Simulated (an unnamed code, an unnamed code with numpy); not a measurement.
# RaF2: band edges, effective masses and transport, part 2 of 2

How do electrons and holes move in RaF2? Find the band edges, their curvature and the transport coefficients against doping.

unnamed code; DFT PBEsol, scalar-relativistic, plane waves, PAW.

So far. Step 3 (The cell as tabulated): At this level the gap is 5.97 eV on the k-mesh of the self-consistent run, which can miss the band edges. Step 4 (Band mesh and path): The path shows an indirect gap of 5.94 eV (valence top between K and Γ, conduction bottom at Γ). The least direct gap is 6.11 eV.

The database entry behind the starting cell is an old determination (1936), so it need not match the best structure at ambient conditions.

## (7) Effective masses

Central differences along 13 directions give the curvature at each extremum. Two step lengths are used, which the caption names.

Contents of input.yaml:

```yaml
crystal:
  lattice:
    - [0.0, 3.184, 3.184]
    - [3.184, 0.0, 3.184]
    - [3.184, 3.184, 0.0]
  atoms:
    - { symbol: Ra, position: [0.0, 0.0, 0.0] }
    - { symbol: F, position: [0.25, 0.25, 0.25] }
    - { symbol: F, position: [0.75, 0.75, 0.75] }
kpoints:
  mp_grid: { grid: [6, 6, 6] }
hamiltonian:
  xc: pbesol
scf:
  occupations: { method: gaussian, width: 0.01 }
  n_extra_bands: 9
output:
  eigenvalues: true
  eigenstates:
    kpoints:
      - [0.0, 0.0, 0.0]
      - [0.0, 0.004053995, 0.004053995]
      - [0.004053995, 0.0, 0.004053995]
      - [0.004053995, 0.004053995, 0.0]
      - [0.002866607, 0.002866607, 0.005733214]
      - [-0.002866607, 0.002866607, 0.0]
      - [0.002866607, 0.005733214, 0.002866607]
      - [-0.002866607, 0.0, 0.002866607]
      [... 98 more points cut here ...]
checkpoint:
  read: start.run
  write: ck
  compress: false
  write_wavefunctions: false
  write_every: 100000
```

Run with:

```bash
> dft run input.yaml --threads 16 --pin off --max-ram 61440MiB --backend cuda --events-out ev --progress --plain --runs-dir out
```

Numbers of over 12 decimals in the logs are rounded to 6 here.

Output:

```text
[...]
GPU FFT provider: cuFFT
GPU libraries: cuBLAS 13.8.1, cuFFT 12.4.0, cuSOLVER 12.3.2
[...]
Crystal: 3 atoms, lattice volume = 64.558 Å³
Basis set: ecut = 540 eV, 1837 PW (Γ)
Bands: 26, of which v1, the nominal top of the filled ones, is band 17 counted from 1 (16 counted from 0)
Symmetry: 48 space group operations
[...]
k-points: 16 of 216
[...]
GPU buffer pool allocated for 64000 grid points (all kernels)
[...]
SCF iter   3: F=-16792.041653 eV  HF=-16792.041653 eV  |F-HF|=1.82e-11  |Δ(HF+E_count)|=  4.04e-10  Δρ=7.45e-7  dr2=3.00e-10  ethr=6.06e-12  ⟨swp⟩=1.0  Hψ=1072  notcnv=0
SCF 1 converged in 3 iterations: F = -16792.041653 eV  dr2 = 3.00e-10
[...]
SCF converged after 3 iterations
Free energy (F): -16792.041653 eV
[...]
Internal energy: -16792.041653 eV  (E = F + TS)
E sigma→0 (E₀):  -16792.041653 eV
Fermi energy:    7.622456 eV
[...]
--- Band table (eV; the first three rows and the last of 16) ---
  k-point 0: bands = [... 13 lower, 3.1845, 4.4930, 4.4930, 4.4930, 10.6069, 14.3775, 14.3775, 16.4907, ... 5 higher]
  k-point 1: bands = [... 13 lower, 3.4773, 4.2962, 4.4855, 4.4855, 11.2816, 14.2844, 14.2844, 16.0760, ... 5 higher]
  k-point 2: bands = [... 13 lower, 3.9367, 4.1174, 4.5019, 4.5019, 12.5994, 14.1958, 14.1958, 14.9489, ... 5 higher]
  k-point 15: bands = [... 13 lower, 4.2838, 4.3145, 4.3770, 4.4455, 12.0357, 14.3666, 15.1077, 15.6390, ... 5 higher]
```

Elapsed: 1.6 s, on 1 × NVIDIA GB200 with 16 threads of Arm Neoverse V2, shared host; peak memory 1.1 GiB.

Numbers from this step:

```
gap                             : 5.941 eV
least direct gap at the extrema : 6.114 eV
```

Principal masses from central differences at 0.008 and 0.03 1/Å; none where several bands meet, where no mass tensor could be fitted or where the gap at the point is too small for a parabola. Band extrema:

```tsv
band	point	k1	k2	k3	valleys in the zone	degeneracy	E - E_VBM (eV)	direct gap there (eV)	m1 (m_e)	m2 (m_e)	m3 (m_e)	DOS mass of one valley (m_e)	conductivity mass (m_e)	non-parabolicity (1/eV)
conduction	(0,0,0)	0	0	0	1	1	5.941	6.114	0.412	0.412	0.412	0.412	0.412	-
valence	(0,0.24,-0.24)	0	0.2441	-0.2441	12	1	0	8.042	2.44	3.02	7.57	3.82	3.43	-
```

Cartesian directions of the cell. Directional masses, by row:

```tsv
band	point	branch from the edge	offset from the edge (eV)	m along 100 (m_e)	m along 010 (m_e)	m along 001 (m_e)	m along 110 (m_e)	m along 101 (m_e)	m along 011 (m_e)	m along 111 (m_e)
conduction	(0,0,0)	1	0	0.412	0.412	0.412	0.412	0.412	0.412	0.412
valence	(0,0.24,-0.24)	1	0	3.02	3.69	3.69	3.32	3.32	7.58	5.04
```

The refined gap is 5.941 eV, 28 meV under the value on the ground-state mesh, which misses an extremum. Spin–orbit coupling is left out, and with these heavy atoms it can move the edges and change the masses.

## (8) Transport from the interpolated bands

The bands are interpolated by star functions and summed on a fine mesh. With rigid bands and one relaxation time τ, the Seebeck coefficient is free of τ and the conductivities scale with it.

This step: DFT PBEsol, scalar-relativistic, plane waves, PAW (unnamed code with numpy post-processing).

Numbers from this step:

| Item | Value |
| --- | --- |
| hole density-of-states mass at 300 K | 23.4 m_e, all valleys |
| electron density-of-states mass at 300 K | 0.415 m_e, all valleys; rough where light |
| gap used | 5.941 eV |

Rigid bands, constant relaxation time; rows that the mesh does not resolve are left out; x, y and z agree. Transport, by row, the first 40 of 47 rows:

```tsv
T (K)	doping (cm^-3, + holes)	mu - E_VBM (eV)	S x (uV/K)	sigma/tau x (1/(Ω m s))	kappa_e/tau x (W/(m K s))	S² sigma/tau x (W/(m K² s))	R_H, B along z (cm³/C)	Lorenz number (1e-8 V²/K²)	conductivity mass (m_e)	minority/majority carriers	mean S with tau ~ 1/DOS (uV/K)
200	-1.00e21	6.73	-11.2	5.44e19	2.59e14	6.89e9	-0.00617	2.38	0.518	3.70e-170	-3.6
200	-3.00e20	6.317	-17.1	1.85e19	8.96e13	5.41e9	-0.0208	2.42	0.456	3.20e-159	-6.2
200	-1.00e20	6.125	-39.3	6.48e18	3.08e13	1.00e10	-0.0625	2.37	0.435	6.50e-154	-24.3
200	-3.00e19	6.022	-82.4	1.98e18	8.89e12	1.35e10	-0.209	2.24	0.426	8.60e-151	-58.3
200	-3.00e18	5.942	-236.8	2.03e17	7.75e11	1.14e10	-2.08	1.91	0.416	8.80e-148	-195.4
200	-1.00e18	5.92	-327.5	6.80e16	2.53e11	7.29e9	-6.22	1.86	0.414	9.50e-147	-283.3
200	-1.00e17	5.879	-524	6.81e15	2.51e10	1.87e9	-62.2	1.84	0.414	1.00e-144	-478.5
200	1.00e17	0.1649	1043	6.99e14	2.13e9	7.60e8	53.9	1.53	4.03	1.00e-144	993.2
200	1.00e18	0.1252	844.5	6.99e15	2.13e10	4.99e9	5.39	1.53	4.03	1.00e-146	794.8
200	3.00e18	0.1063	749.9	2.10e16	6.40e10	1.18e10	1.8	1.53	4.03	1.20e-147	700.1
200	1.00e19	0.0855	646.1	6.99e16	2.13e11	2.92e10	0.539	1.53	4.03	1.00e-148	596.4
200	3.00e19	0.0665	551.6	2.10e17	6.40e11	6.38e10	0.18	1.53	4.03	1.20e-149	501.9
200	1.00e20	0.0455	448.1	6.98e17	2.13e12	1.40e11	0.0539	1.53	4.04	1.00e-150	398.8
200	3.00e20	0.0258	354.2	2.09e18	6.39e12	2.62e11	0.0179	1.53	4.04	1.10e-151	305.8
200	1.00e21	0.0026	252.8	6.92e18	2.13e13	4.42e11	0.00535	1.54	4.07	8.50e-153	207.1
300	-1.00e21	6.729	-13.6	5.40e19	3.91e14	9.95e9	-0.00622	2.41	0.522	2.60e-113	-4.8
300	-3.00e20	6.316	-28.1	1.85e19	1.33e14	1.46e10	-0.0208	2.4	0.457	7.50e-106	-11.8
300	-1.00e20	6.123	-57.5	6.47e18	4.48e13	2.14e10	-0.0625	2.31	0.435	3.90e-102	-36.5
300	-3.00e19	6.017	-116.2	1.98e18	1.26e13	2.68e10	-0.209	2.11	0.426	7.70e-100	-85.4
300	-1.00e19	5.964	-191.2	6.68e17	3.95e12	2.44e10	-0.626	1.97	0.422	1.80e-98	-152.8
300	-3.00e18	5.924	-287.1	2.02e17	1.14e12	1.66e10	-2.08	1.89	0.42	2.90e-97	-244.3
300	-1.00e18	5.893	-379.4	6.73e16	3.77e11	9.69e9	-6.24	1.87	0.419	2.90e-96	-335.1
300	-1.00e17	5.832	-576.8	6.74e15	3.75e10	2.24e9	-62.4	1.85	0.418	3.00e-94	-531.8
300	1.00e17	0.265	1082	6.29e14	2.32e9	7.37e8	53.1	1.23	4.48	3.00e-94	1040
300	1.00e18	0.2055	883.6	6.29e15	2.32e10	4.91e9	5.31	1.23	4.48	3.00e-96	841.2
300	3.00e18	0.1771	789	1.89e16	6.97e10	1.17e10	1.77	1.23	4.48	3.40e-97	746.6
300	1.00e19	0.1459	685.2	6.29e16	2.32e11	2.95e10	0.53	1.23	4.48	3.00e-98	642.8
300	3.00e19	0.1175	590.6	1.89e17	6.97e11	6.58e10	0.177	1.23	4.48	3.40e-99	548.2
300	1.00e20	0.0862	486.9	6.28e17	2.32e12	1.49e11	0.053	1.23	4.49	3.00e-100	444.7
300	3.00e20	0.0572	392.5	1.88e18	6.96e12	2.89e11	0.0176	1.23	4.5	3.30e-101	350.7
300	1.00e21	0.0241	289.5	6.19e18	2.31e13	5.19e11	0.00527	1.24	4.55	2.70e-102	249
400	-1.00e21	6.728	-17.5	5.38e19	5.20e14	1.64e10	-0.00623	2.42	0.523	7.70e-85	-6.3
400	-3.00e20	6.314	-37.7	1.85e19	1.75e14	2.62e10	-0.0208	2.37	0.458	4.20e-79	-17.4
400	-1.00e20	6.12	-75.3	6.46e18	5.78e13	3.66e10	-0.0625	2.24	0.436	3.50e-76	-49.3
400	-3.00e19	6.011	-144.2	1.98e18	1.61e13	4.11e10	-0.208	2.04	0.427	2.80e-74	-109.2
400	-1.00e19	5.951	-225.3	6.64e17	5.13e12	3.37e10	-0.626	1.93	0.424	4.80e-73	-184.5
400	-3.00e18	5.901	-323.8	2.00e17	1.51e12	2.10e10	-2.08	1.88	0.423	6.70e-72	-280.1
400	-1.00e18	5.861	-416.9	6.68e16	4.98e11	1.16e10	-6.25	1.86	0.422	6.50e-71	-372.2
400	-1.00e17	5.781	-614.6	6.68e15	4.96e10	2.52e9	-62.5	1.86	0.422	6.70e-69	-569.5
400	1.00e17	0.3696	1105	5.56e14	2.24e9	6.80e8	52	1.01	5.06	6.70e-69	1071
```

Mean of the diagonal. Table of Seebeck coefficient by p-type doping:

```tsv
p-type doping (cm^-3)	200 K (μV/K)	300 K (μV/K)	400 K (μV/K)
1.0e17	1043	1082	1105
1.0e18	844	884	907
3.0e18	750	789	812
1.0e19	646	685	708
3.0e19	552	591	614
1.0e20	448	487	510
3.0e20	354	392	415
1.0e21	253	290	312
```

The density of states has structure finer than the step of the table below, so its rows give means over 0.2 eV, whole bins alone (the curve runs from -1.5 to 7.42 eV). Peaks (eV: height): -1.06: 9.71, -0.90: 8.92, -0.34: 11.0, -0.10: 20.3.

Density of states against energy, zero at the valence-band maximum; means over each step:

```tsv
energy (eV)	density of states (states/eV/cell)
-1.4	2.84
-1.2	6.02
-1.0	8.11
-0.8	7.52
-0.6	6.98
-0.4	8.03
-0.2	14.1
0.0	6.14
0.2	0
0.4	0
0.6	0
0.8	0
1.0	0
1.2	0
1.4	0
1.6	0
1.8	0
2.0	0
2.2	0
2.4	0
2.6	0
2.8	0
3.0	0
3.2	0
3.4	0
3.6	0
3.8	0
4.0	0
4.2	0
4.4	0
4.6	0
4.8	0
5.0	0
5.2	0
5.4	0
5.6	0
5.8	0
6.0	0.0255
6.2	0.0643
6.4	0.0918
6.6	0.122
6.8	0.149
7.0	0.185
7.2	0.530
```

Settings: bands on 12×12×12 points, 491 star functions (5 a point), sums on 77×77×77; no shift of the gap.

The thermal density-of-states mass of electrons, 0.41 mₑ, agrees with 0.41 mₑ from the curvature and the valley count.

## (9) What came out

```
gap                                                      : 5.941 eV, indirect
valence-band maximum                                     : k = (0, 0.24, -0.24)
conduction-band minimum                                  : k = (0, 0, 0)
electron masses (mₑ)                                     : 0.412, 0.412, 0.412
hole masses (mₑ)                                         : 2.44, 3.02, 7.57
hole valleys                                             : 12
Seebeck coefficient at 300 K, n-type 1e19 cm⁻³ (x, y, z) : -191, -191, -191 µV/K
Seebeck coefficient at 300 K, p-type 1e19 cm⁻³ (x, y, z) : 685, 685, 685 µV/K
```

RaF2 has an indirect gap of 5.94 eV at this level, from k = (0, 0.24, -0.24) to k = (0, 0, 0), with conductivity masses of 0.41 mₑ (from the curvature) for electrons and 3.4 mₑ for holes. The conduction valley is nearly isotropic. At 1e20 cm⁻³ and 300 K the power factor over τ is larger for holes, by a factor of 7.0; equal relaxation times are assumed, which favours heavy bands. Between 1e17 and 1e18 cm⁻³ the Seebeck coefficient of holes falls by 198 µV/K, the (k/e) ln 10 = 198 µV/K a decade of a non-degenerate gas. At 300 K and 1e18 cm⁻³ the holes give a Lorenz number of 1.23e-8 V²/K², against 1.86e-8 for one parabolic band: bands that are flat along one direction or narrow against kT pull it down (1.49e-8 in two dimensions). Holes this heavy tend to trap themselves as small polarons, for which band transport fails. Holes in wide-gap halides tend to trap themselves and hop, and such crystals are hard to dope, so the p-type rows are formal. Semilocal functionals usually give gaps that are too small, and light masses that are too light along with them. Spin–orbit coupling is left out, which can shift and split bands of the heavier elements. Heavy hole masses rest on level differences of a few meV, which the changing plane-wave count disturbs at this cutoff; they can be off by a quarter.

[Launcher and loader lines and one remark on files are left out of these logs.]

[Logs are printed without paths, hosts, clocks, repeated set-up lines and the standing remarks that a program may print on its own settings, such as how far it seeks lower states.]

[Hosts, paths, dates, database ids (printed as entryN), source tags and the programs' standing remarks are cut or masked in the printed files.]
